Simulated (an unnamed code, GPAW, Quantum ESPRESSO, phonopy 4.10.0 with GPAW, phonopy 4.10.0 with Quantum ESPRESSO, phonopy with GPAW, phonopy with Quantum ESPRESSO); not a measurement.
## C (P6_3/mmc once relaxed): phonons from several programs

Aim: the phonons of C (P6_3/mmc once relaxed) from the forces of several programs and bases.

Method: DFT LDA, scalar-relativistic, plane waves, JTH PAW pseudopotentials (first level), in Quantum ESPRESSO 7.5.

The database entry behind the starting cell differs from later determinations by our own check (an axis about 1.2 % long against later determinations), so it need not match the best structure at ambient conditions.

### 1. The structure

Symmetry: P6_3mc, No. 186, hexagonal system. The conventional cell has a = 2.470 Å, b = 2.470 Å, c = 6.790 Å, α = 90.00°, β = 90.00°, γ = 120.00°. Nearest to C lie 3 C at 1.43 Å. Nearest to C lie 3 C at 1.43 Å.

### 2. A probe with smearing

A cheap run with smearing and empty bands tells whether the crystal has a gap, which sets the smearing width and the k meshes later on.

This step: DFT LDA, scalar-relativistic, plane waves, PAW; PAW set soft_1 (unnamed code).

input.yaml reads:

```yaml
crystal:
  lattice:
    - [2.47, 0.0, 0.0]
    - [-1.235, 2.13908275, 0.0]
    - [0.0, 0.0, 6.79]
  atoms:
    - { symbol: C, position: [0.0, 0.0, 0.0] }
    - { symbol: C, position: [0.0, 0.0, 0.5] }
    - { symbol: C, position: [0.33333333, 0.66666667, 0.005] }
    - { symbol: C, position: [0.66666667, 0.33333333, 0.505] }
kpoints:
  mp_grid: { grid: [9, 9, 4] }
hamiltonian:
  xc: lda
  pseudopotentials: { kind: paw, paw: { folder: soft_1 }, xc_functional: pbe }
scf:
  occupations: { method: gaussian, width: 0.1 }
output:
  forces: true
  stress: true
  eigenvalues: true
```

Command:

```
dft run input.yaml --threads 4 --pin off --max-ram 17408MiB --backend cpu --events-out ev --progress --plain --runs-dir out
```

Numbers of over 12 decimals in the logs are rounded to 6 here.

Output:

```text
Engine: dft, aarch64-unknown-linux-gnu
Pseudopotentials: kind: paw
Pseudopotential: C, paw, valence charge 4, recommended cutoff 420 eV (normal), soft_1/C.paw
Functional definition: SPW92
  exchange = slater_x
  correlation = pw_c
Crystal: 4 atoms, lattice volume = 35.875 Å³
Basis set: ecut = 420 eV, 665 PW (Γ)
Bands: 12, of which v1, the nominal top of the filled ones, is band 8 counted from 1 (7 counted from 0)
Symmetry: 12 space group operations
Space group: P63mc (ITA 186), of the structure as read, at distance tolerance 3.3e-5 Å
k-points: 36 of 324 (time reversal used)
Non-local potential: C, projectors of the file, l = 0: 2, l = 1: 2, l = 2: 1
PAW form: soft (Blöchl's): semilocal exchange-correlation on the pseudo side does not see the compensation charge
PAW frozen core: C, regenerated for the run's functional, and the local potential with it (the file was generated under x = pbe(κ = 0.804, μ = 0.219515), c = pbe(β = 0.066725))
[...]
E_smearing   = -0.003445  (= −TS)
  E_closure    = -0.000000  (closes the sum)
  Σ components = -971.881992   (vs F -971.881992, Δ=0.00e0)
--- Forces (eV/Å), atoms counted from 1 ---
  atom   1  C      0.00000000    -0.00000000     0.59685573
  atom   2  C     -0.00000000     0.00000000     0.59685573
  atom   3  C      0.00000000     0.00000000    -0.59695654
  atom   4  C      0.00000000    -0.00000000    -0.59695654
  max |Σ_I F_I| component: 2.02e-4 eV/Å
--- Stress (GPa, compression-positive) ---
      -12.457665       0.000000       0.000000
        0.000000     -12.457665      -0.000000
        0.000000      -0.000000      -0.841559
  P = ⅓ Tr σ = -8.5856 GPa (-85.856 kbar)
--- Band table (eV; the first three rows and the last of 36) ---
  k-point 0: bands = [... 4 lower, 3.5418, 3.5418, 3.5582, 3.5582, 10.3360, 14.7930, 14.7930, 14.8409]
  k-point 1: bands = [... 4 lower, 3.5443, 3.5443, 3.5557, 3.5557, 11.0619, 14.7992, 14.7992, 14.8337]
  k-point 2: bands = [... 4 lower, 3.5498, 3.5498, 3.5498, 3.5498, 12.8989, 12.8989, 14.8161, 14.8161]
  k-point 35: bands = [... 4 lower, -3.9837, -3.9837, 6.5193, 6.5193, 6.5385, 6.5385, 16.3481, 16.3481]
[key lines of the parts left out:]
SCF converged after 6 iterations
Free energy (F): -971.881992 eV
Fermi energy:    6.521620 eV
```

It took 0.55 s on 4 threads of Arm Neoverse V1, shared host; peak memory 0.27 GiB.

Worked out from the results:

| Item | Value |
| --- | --- |
| pressure | -8.586 GPa |
| volume per atom | 8.969 Å³ |
| gap on the k-mesh | 0 eV |

No gap opens on this mesh, so smearing is kept; the start stands at -8.6 GPa.

### 3. Relaxing the cell, Quantum ESPRESSO LDA

A level has its own equilibrium cell, which is sought here; levels that aren't relaxed below take the first one's cell. Plane waves with JTH PAW potentials: the basis doesn't move with the atoms and converges with the cutoff.

This step: DFT LDA, scalar-relativistic, plane waves, JTH PAW pseudopotentials (Quantum ESPRESSO 7.5).

relax.py reads:

```python
import os
import numpy as np
from ase.io import read, write
from ase.calculators.espresso import Espresso, EspressoProfile
from ase.constraints import FixSymmetry
from ase.optimize import BFGS
from ase.filters import FrechetCellFilter

def calculator(label):
    return Espresso(profile=EspressoProfile(command='mpirun -n 4 pw.x -nk 4', pseudo_dir=os.path.abspath('pseudo')), directory=label,
                    pseudopotentials={'C': 'C.upf'}, kpts=(22, 22, 6),
                    input_data=dict(ecutwfc=68.0, ecutrho=340.0, occupations='smearing', smearing='fd', degauss=0.00735, conv_thr=1e-10,
                                    mixing_beta=0.7, electron_maxstep=200, tprnfor=True, tstress=True))

atoms = read('POSCAR')
atoms.set_constraint(FixSymmetry(atoms, symprec=1e-3))
atoms.calc = calculator('relax')
opt = BFGS(FrechetCellFilter(atoms), trajectory='relax.traj')
if not opt.run(fmax=0.002, steps=80):
    raise RuntimeError('relaxation not converged')
print('cell', atoms.cell.cellpar().round(4), 'volume per atom', round(atoms.get_volume() / len(atoms), 4))
```

POSCAR reads:

```
C 
 1.0000000000000000
     2.4700000000000002    0.0000000000000000    0.0000000000000000
    -1.2350000000000001    2.1390827500000000    0.0000000000000000
     0.0000000000000000    0.0000000000000000    6.7900000000000000
 C  
   4
Direct
  0.0000000000000000  0.0000000000000000  0.0000000000000000
  0.0000000000000000  0.0000000000000000  0.5000000000000000
  0.3333333300000000  0.6666666700000000  0.0050000000000000
  0.6666666700000000  0.3333333300000000  0.5050000000000000
```

Command:

```
python relax.py
```

Output:

```text
[banners, grids, parts of the stress and lines that vanish by symmetry left out]
[clock times left out]
Step          Energy          fmax
BFGS:    0     -969.897137        0.748458
BFGS:    1     -969.926622        0.568756
BFGS:    2     -969.947533        0.190779
BFGS:    3     -969.949249        0.106518
[...]
BFGS:   12     -969.951619        0.005122
BFGS:   13     -969.951624        0.000118
cell [  2.4431   2.4431   6.6503  90.      90.     120.    ] volume per atom 8.5937
```

Relaxation path:

```csv
step,energy less that of the first step (eV),largest force (eV/Å),volume (Å³)
1,0.0000,0.6006,35.88
2,-0.0295,0.2968,35.68
3,-0.0504,0.1225,35.28
4,-0.0521,0.1010,35.19
5,-0.0534,0.0101,35.07
6,-0.0534,0.0001,35.06
7,-0.0534,0.0099,35.06
8,-0.0535,0.0247,35.03
9,-0.0536,0.0450,34.95
10,-0.0539,0.0634,34.78
11,-0.0542,0.0605,34.53
12,-0.0544,0.0315,34.37
13,-0.0545,0.0052,34.36
14,-0.0545,0.0000,34.37
```

```
     cell as run  before  after  change
           a (Å)   2.470  2.443  -1.1 %
           b (Å)   2.470  2.443  -1.1 %
           c (Å)   6.790  6.650  -2.1 %
volume (Å³/atom)    8.97   8.59  -4.2 %
```

The atoms that moved most (Å, as changes of fractional coordinates times the final cell):

| atom | dx | dy | dz | length |
| --- | --- | --- | --- | --- |
| C3 | 0.000 | 0.000 | -0.017 | 0.017 |
| C4 | 0.000 | 0.000 | -0.017 | 0.017 |
| C1 | 0.000 | 0.000 | 0.017 | 0.017 |
| C2 | 0.000 | 0.000 | 0.017 | 0.017 |

The relaxed structure:

```
C
1.0
     2.44307    0.00000    0.00000
    -1.22154    2.11576    0.00000
     0.00000    0.00000    6.65026
C
4
Direct
  0.00000 0.00000 0.00250
  0.00000 0.00000 0.50250
  0.33333 0.66667 0.00250
  0.66667 0.33333 0.50250
```

Worked out from the results:

```
volume per atom : 8.594 Å³
```

The symmetry went from P6_3mc to P6_3/mmc, so the modes below belong to that structure, in the cell as given. The cutoff is raised for this step, since the stress converges more slowly than the forces and a low one would shrink the cell.

### 4. Displaced cells, Quantum ESPRESSO LDA (own cell)

Moving one atom of a 2×2×2 supercell by 0.02 Å and reading all forces gives a row of force constants; symmetry keeps the number of cells small.

forces.py reads:

```python
import os
import numpy as np
from ase.io import read, write
from ase.calculators.espresso import Espresso, EspressoProfile
from glob import glob

def calculator(label):
    return Espresso(profile=EspressoProfile(command='mpirun -n 4 pw.x -nk 4', pseudo_dir=os.path.abspath('pseudo')), directory=label,
                    pseudopotentials={'C': 'C.upf'}, kpts=(9, 9, 3),
                    input_data=dict(ecutwfc=50.0, ecutrho=250.0, occupations='smearing', smearing='fd', degauss=0.00735, conv_thr=1e-10,
                                    mixing_beta=0.7, electron_maxstep=200, tprnfor=True, tstress=False))

forces = []
for name in sorted(glob('POSCAR-*')):
    atoms = read(name, format='vasp')
    atoms.calc = calculator(name.replace('POSCAR', 'disp'))
    forces.append(atoms.get_forces())
    print(name, 'energy', round(atoms.get_potential_energy(), 6), 'eV  largest force', round(float(abs(forces[-1]).max()), 5), 'eV/A', flush=True)
np.save('forces.npy', np.array(forces))
```

POSCAR reads:

```
C 
 1.0000000000000000
     2.4430742958818272    0.0000000000000000    0.0000000000000000
    -1.2215371229409135    2.1157644180001993    0.0000000000000000
     0.0000000000000000    0.0000000000000000    6.6502605000000017
 C  
   4
Direct
  0.0000000000000000  0.0000000000000000  0.0024998999999999
  0.0000000000000000  0.0000000000000000  0.5024999000000000
  0.3333333333333333  0.6666666666666666  0.0024998999999999
  0.6666666666666666  0.3333333333333333  0.5024999000000000
```

displace.py reads:

```python
import phonopy
from phonopy.interface.calculator import read_crystal_structure, write_supercells_with_displacements

cell, info = read_crystal_structure('POSCAR', interface_mode='vasp')
ph = phonopy.Phonopy(cell, supercell_matrix=[2, 2, 2], primitive_matrix='P')
ph.generate_displacements(distance=0.02)
write_supercells_with_displacements('vasp', ph.supercell, ph.supercells_with_displacements)
ph.save('phonopy_disp.yaml')
print(len(ph.supercells_with_displacements), 'displaced supercells of', len(ph.supercell), 'atoms')
```

Command:

```
python displace.py
python forces.py
```

Output:

```text
POSCAR-001 energy -7759.473822 eV  largest force 0.45031 eV/A
POSCAR-002 energy -7759.473831 eV  largest force 0.45061 eV/A
```

The largest force component is 0.45 eV/Å. The forces are taken at 50 Ry, well under the cutoff of the relaxation, so they carry a larger basis error.

### 5. From forces to phonons, Quantum ESPRESSO LDA (own cell)

Forces over shifts give the constants, symmetry fills in the rest, and the drift of the forces is removed so that the acoustic modes vanish at Γ. Only wavevectors that fit the supercell are exact.

phonons.py reads:

```python
import numpy as np
import phonopy

ph = phonopy.load('phonopy_disp.yaml', produce_fc=False, is_nac=False)
f = np.load('forces.npy')
ph.forces = f - f.mean(axis=1, keepdims=True)
ph.produce_force_constants()
ph.symmetrize_force_constants()
ph.run_mesh([2, 2, 2], is_gamma_center=True)
for q, w, x in zip(ph.mesh.qpoints, ph.mesh.weights, ph.mesh.frequencies):
    print('q', np.round(q, 4), 'weight', w, 'THz', np.round(x, 3))
ph.run_mesh([15, 15, 15], is_gamma_center=True)
ph.run_thermal_properties(temperatures=[100, 300], cutoff_frequency=0.05)
for t, F, S, C in zip(*ph.thermal_properties.thermal_properties):
    print(f'T {t:.0f} K  F {F:.3f} kJ/mol  S {S:.3f} J/K/mol  Cv {C:.3f} J/K/mol')
```

Command:

```
python phonons.py
```

Output:

```text
q [0. 0. 0.] weight 1 THz [-0.    -0.     0.     1.141  1.141  3.314 26.592 26.753 47.927 47.927
 48.05  48.05 ]
q [-0.5  0.   0. ] weight 3 THz [14.261 14.516 18.757 18.757 18.98  19.103 40.46  40.492 41.208 41.33
 43.111 43.121]
q [ 0.   0.  -0.5] weight 1 THz [ 0.771  0.771  0.771  0.771  2.394  2.394 26.683 26.683 47.999 47.999
 47.999 47.999]
q [-0.5  0.  -0.5] weight 3 THz [14.398 14.398 18.758 18.758 19.043 19.043 40.475 40.475 41.272 41.272
 43.117 43.117]
T 100 K  F 67.607 kJ/mol  S 2.236 J/K/mol  Cv 4.960 J/K/mol
T 300 K  F 65.550 kJ/mol  S 20.396 J/K/mol  Cv 33.897 J/K/mol
```

Numbers from this step:

```
share of modes beyond 3i cm⁻¹ on the dense interpolated mesh       : 0
lowest frequency on the path                                       : 0 cm⁻¹
highest optical zone-centre mode (no LO-TO term)                   : 1603 cm⁻¹
lowest optical zone-centre mode                                    : 38.07 cm⁻¹
lowest mode on the q mesh (acoustic ones at the zone centre apart) : 25.72 cm⁻¹
```

No LO-TO term; unit eigenvectors of the mass-weighted matrix. Modes at Γ:

```
mode  frequency (cm⁻¹)
   1               0.0
   2               0.0
   3               0.0
   4              38.1
   5              38.1
   6             110.5
   7             887.0
   8             892.4
   9            1598.7
  10            1598.7
  11            1602.8
  12            1602.8
```

Displacements in mode 5 (38.1 cm⁻¹), the largest set to 1:
```
C1   0.82  1.00  0.00
C2  -0.82 -1.00  0.00
C3   0.82  1.00  0.00
C4  -0.82 -1.00  0.00
```

Displacements in mode 11 (1602.8 cm⁻¹), the largest set to 1:
```
C1  -0.35 -1.00  0.00
C2  -0.35 -1.00  0.00
C3   0.35  1.00  0.00
C4   0.35  1.00  0.00
```

Frequencies (cm⁻¹) at each irreducible wavevector; negative means imaginary. Frequencies by wavevector:

```
q (fractions)  star  mode 1  mode 2  mode 3  mode 4  mode 10  mode 11  mode 12
        0 0 0     1       0       0       0   38.07     1599     1603     1603
     -0.5 0 0     3   475.7   484.2   625.7   625.7     1379     1438     1438
     0 0 -0.5     1   25.72   25.72   25.72   25.72     1601     1601     1601
  -0.5 0 -0.5     3   480.3   480.3   625.7   625.7     1377     1438     1438
```

Phonopy, no LO-TO term. The phonon branches at the labelled points (cm⁻¹):

```
    point  branch 1  branch 2  branch 3  branch 4  branch 9  branch 10  branch 11  branch 12
        Γ         0         0         0        38      1599       1599       1603       1603
  halfway       281       302       418       420      1527       1529       1569       1572
        M       476       484       626       626      1375       1379       1438       1438
  halfway       493       500       614       616      1326       1328       1474       1474
        K       552       552       553       558      1256       1256       1494       1494
  halfway       320       338       534       535      1520       1522       1544       1546
        Γ         0         0         0        38      1599       1599       1603       1603
  halfway        13        13        35        35      1599       1599       1602       1602
        A        26        26        26        26      1601       1601       1601       1601
  halfway       292       292       419       419      1528       1528       1571       1571
        L       480       480       626       626      1377       1377       1438       1438
  halfway       497       497       615       615      1328       1328       1474       1474
        H       553       553       555       555      1256       1256       1494       1494
  halfway       329       329       534       534      1521       1521       1545       1545
        A        26        26        26        26      1601       1601       1601       1601
jump to L       480       480       626       626      1377       1377       1438       1438
  halfway       477       483       626       626      1375       1378       1438       1438
        M       476       484       626       626      1375       1379       1438       1438
jump to H       553       553       555       555      1256       1256       1494       1494
  halfway       552       552       553       557      1256       1256       1494       1494
        K       552       552       553       558      1256       1256       1494       1494
```

The lowest mode on the 2×2×2 mesh, acoustic ones at Γ apart, lies at 26 cm⁻¹.

### 6. Displaced cells, GPAW LDA sz(dzp)

Atomic orbitals (sz(dzp)) on a grid make a smaller and less complete basis than plane waves.

This step: DFT LDA, scalar-relativistic, numerical atomic orbitals (sz(dzp)), GPAW PAW setups (GPAW 26.7.0).

forces.py reads:

```python
import os
import numpy as np
from ase.io import read, write
from gpaw import GPAW, FermiDirac
from glob import glob
from ase.parallel import parprint, world

def calculator(label):
    return GPAW(mode='lcao', basis='sz(dzp)', h=0.14, xc='LDA', kpts={'size': (9, 9, 3), 'gamma': True},
                occupations=FermiDirac(0.1), convergence={'density': 1e-7}, maxiter=200, txt=label + '.txt')

forces = []
for name in sorted(glob('POSCAR-*')):
    atoms = read(name, format='vasp')
    atoms.calc = calculator(name.replace('POSCAR', 'disp'))
    forces.append(atoms.get_forces())
    parprint(name, 'energy', round(atoms.get_potential_energy(), 6), 'eV  largest force', round(float(abs(forces[-1]).max()), 5), 'eV/A', flush=True)
if world.rank == 0:
    np.save('forces.npy', np.array(forces))
```

POSCAR is that of step 4.

displace.py is that of step 4.

Command:

```
python displace.py
mpirun -n 4 gpaw python forces.py
```

Output:

```text
POSCAR-001 energy -277.79758 eV  largest force 0.57025 eV/A
POSCAR-002 energy -277.797394 eV  largest force 0.553 eV/A
```

Numbers from this step:

| Property | Result |
| --- | --- |
| net force left over, by displaced cell | 0.1517, 0.1641 eV/Å |

The largest force component is 0.57 eV/Å. The forces don't sum to zero: up to 0.16 eV/Å is left over, a ripple of the grid that the frequencies inherit.

### 7. From forces to phonons, GPAW LDA sz(dzp)

phonons.py is that of step 5.

Command:

```
python phonons.py
```

Output:

```text
q [0. 0. 0.] weight 1 THz [-4.376 -1.864 -1.864 -0.     0.     0.    22.61  22.672 54.191 54.191
 54.256 54.256]
q [-0.5  0.   0. ] weight 3 THz [11.765 11.794 14.848 14.861 16.236 16.242 41.772 41.827 47.253 47.259
 51.322 51.364]
q [ 0.   0.  -0.5] weight 1 THz [-2.922 -2.922 -2.104 -2.104 -2.104 -2.104 22.652 22.652 54.229 54.229
 54.229 54.229]
q [-0.5  0.  -0.5] weight 3 THz [11.783 11.783 14.853 14.853 16.239 16.239 41.8   41.8   47.256 47.256
 51.344 51.344]
T 100 K  F 70.150 kJ/mol  S 3.233 J/K/mol  Cv 7.100 J/K/mol
T 300 K  F 67.463 kJ/mol  S 25.150 J/K/mol  Cv 36.471 J/K/mol
```

Worked out from the results:

```
share of modes beyond 3i cm⁻¹ on the dense interpolated mesh       : 0.0066
lowest frequency on the path                                       : -146.0 cm⁻¹
highest optical zone-centre mode (no LO-TO term)                   : 1810 cm⁻¹
lowest optical zone-centre mode                                    : -146.0 cm⁻¹
lowest mode on the q mesh (acoustic ones at the zone centre apart) : -146.0 cm⁻¹
```

No LO-TO term; unit eigenvectors of the mass-weighted matrix. Modes at Γ (negative means imaginary):

```
mode  frequency (cm⁻¹)
   1            -146.0
   2             -62.2
   3             -62.2
   4               0.0
   5               0.0
   6               0.0
   7             754.2
   8             756.3
   9            1807.6
  10            1807.6
  11            1809.8
  12            1809.8
```

Displacements in mode 1 (-146.0 cm⁻¹), the largest set to 1:
```
C1   0.00  0.00 -0.98
C2   0.00  0.00  0.98
C3   0.00  0.00 -1.00
C4   0.00  0.00  1.00
```

Displacements in mode 9 (1807.6 cm⁻¹), the largest set to 1:
```
C1   0.35  0.99  0.00
C2  -0.35 -0.99  0.00
C3  -0.35 -1.00  0.00
C4   0.35  1.00  0.00
```

Frequencies (cm⁻¹) at each irreducible wavevector; negative means imaginary. Frequencies by wavevector:

```
q (fractions)  star  mode 1  mode 2  mode 3  mode 4  mode 10  mode 11  mode 12
        0 0 0     1    -146  -62.16  -62.16       0     1808     1810     1810
     -0.5 0 0     3   392.4   393.4   495.3   495.7     1576     1712     1713
     0 0 -0.5     1  -97.45  -97.45  -70.17  -70.17     1809     1809     1809
  -0.5 0 -0.5     3   393.1   393.1   495.4   495.4     1576     1713     1713
```

Phonopy, no LO-TO term. Phonon branches along the path, in cm⁻¹:

```csv
point,branch 1,branch 2,branch 3,branch 4,branch 9,branch 10,branch 11,branch 12
Γ,-146,-62,-62,0,1808,1808,1810,1810
halfway,198,231,370,374,1758,1758,1763,1764
M,392,393,495,496,1576,1576,1712,1713
halfway,398,399,481,482,1511,1512,1749,1750
K,425,425,445,448,1409,1409,1772,1772
halfway,237,262,492,493,1726,1726,1764,1764
Γ,-146,-62,-62,0,1808,1808,1810,1810
halfway,-133,-68,-68,-50,1808,1808,1810,1810
A,-98,-98,-70,-70,1809,1809,1809,1809
halfway,216,216,370,370,1758,1758,1764,1764
L,393,393,495,495,1576,1576,1713,1713
halfway,399,399,481,481,1512,1512,1749,1749
H,426,426,446,446,1407,1407,1772,1772
halfway,250,250,491,491,1726,1726,1764,1764
A,-98,-98,-70,-70,1809,1809,1809,1809
jump to L,393,393,495,495,1576,1576,1713,1713
halfway,393,393,495,496,1576,1576,1712,1713
M,392,393,495,496,1576,1576,1712,1713
jump to H,426,426,446,446,1407,1407,1772,1772
halfway,425,425,445,447,1408,1408,1772,1772
K,425,425,445,448,1409,1409,1772,1772
```

The thermal lines of the log leave the imaginary modes out and are not taken as results.

The highest mode goes from 1603 cm⁻¹ in the first level to 1810 cm⁻¹ in the same cell. An imaginary mode of 146i cm⁻¹ appears.

[end of part 1 of 2]

[Host names and launcher messages were left out of these logs when they were recorded.]

[Logs are printed without paths, hosts, clocks, repeated set-up lines and the standing remarks that a program may print on its own settings, such as how far it seeks lower states.]

[Hosts, paths, dates, database ids (printed as entryN), source tags and the programs' standing remarks are cut or masked in the printed files.]
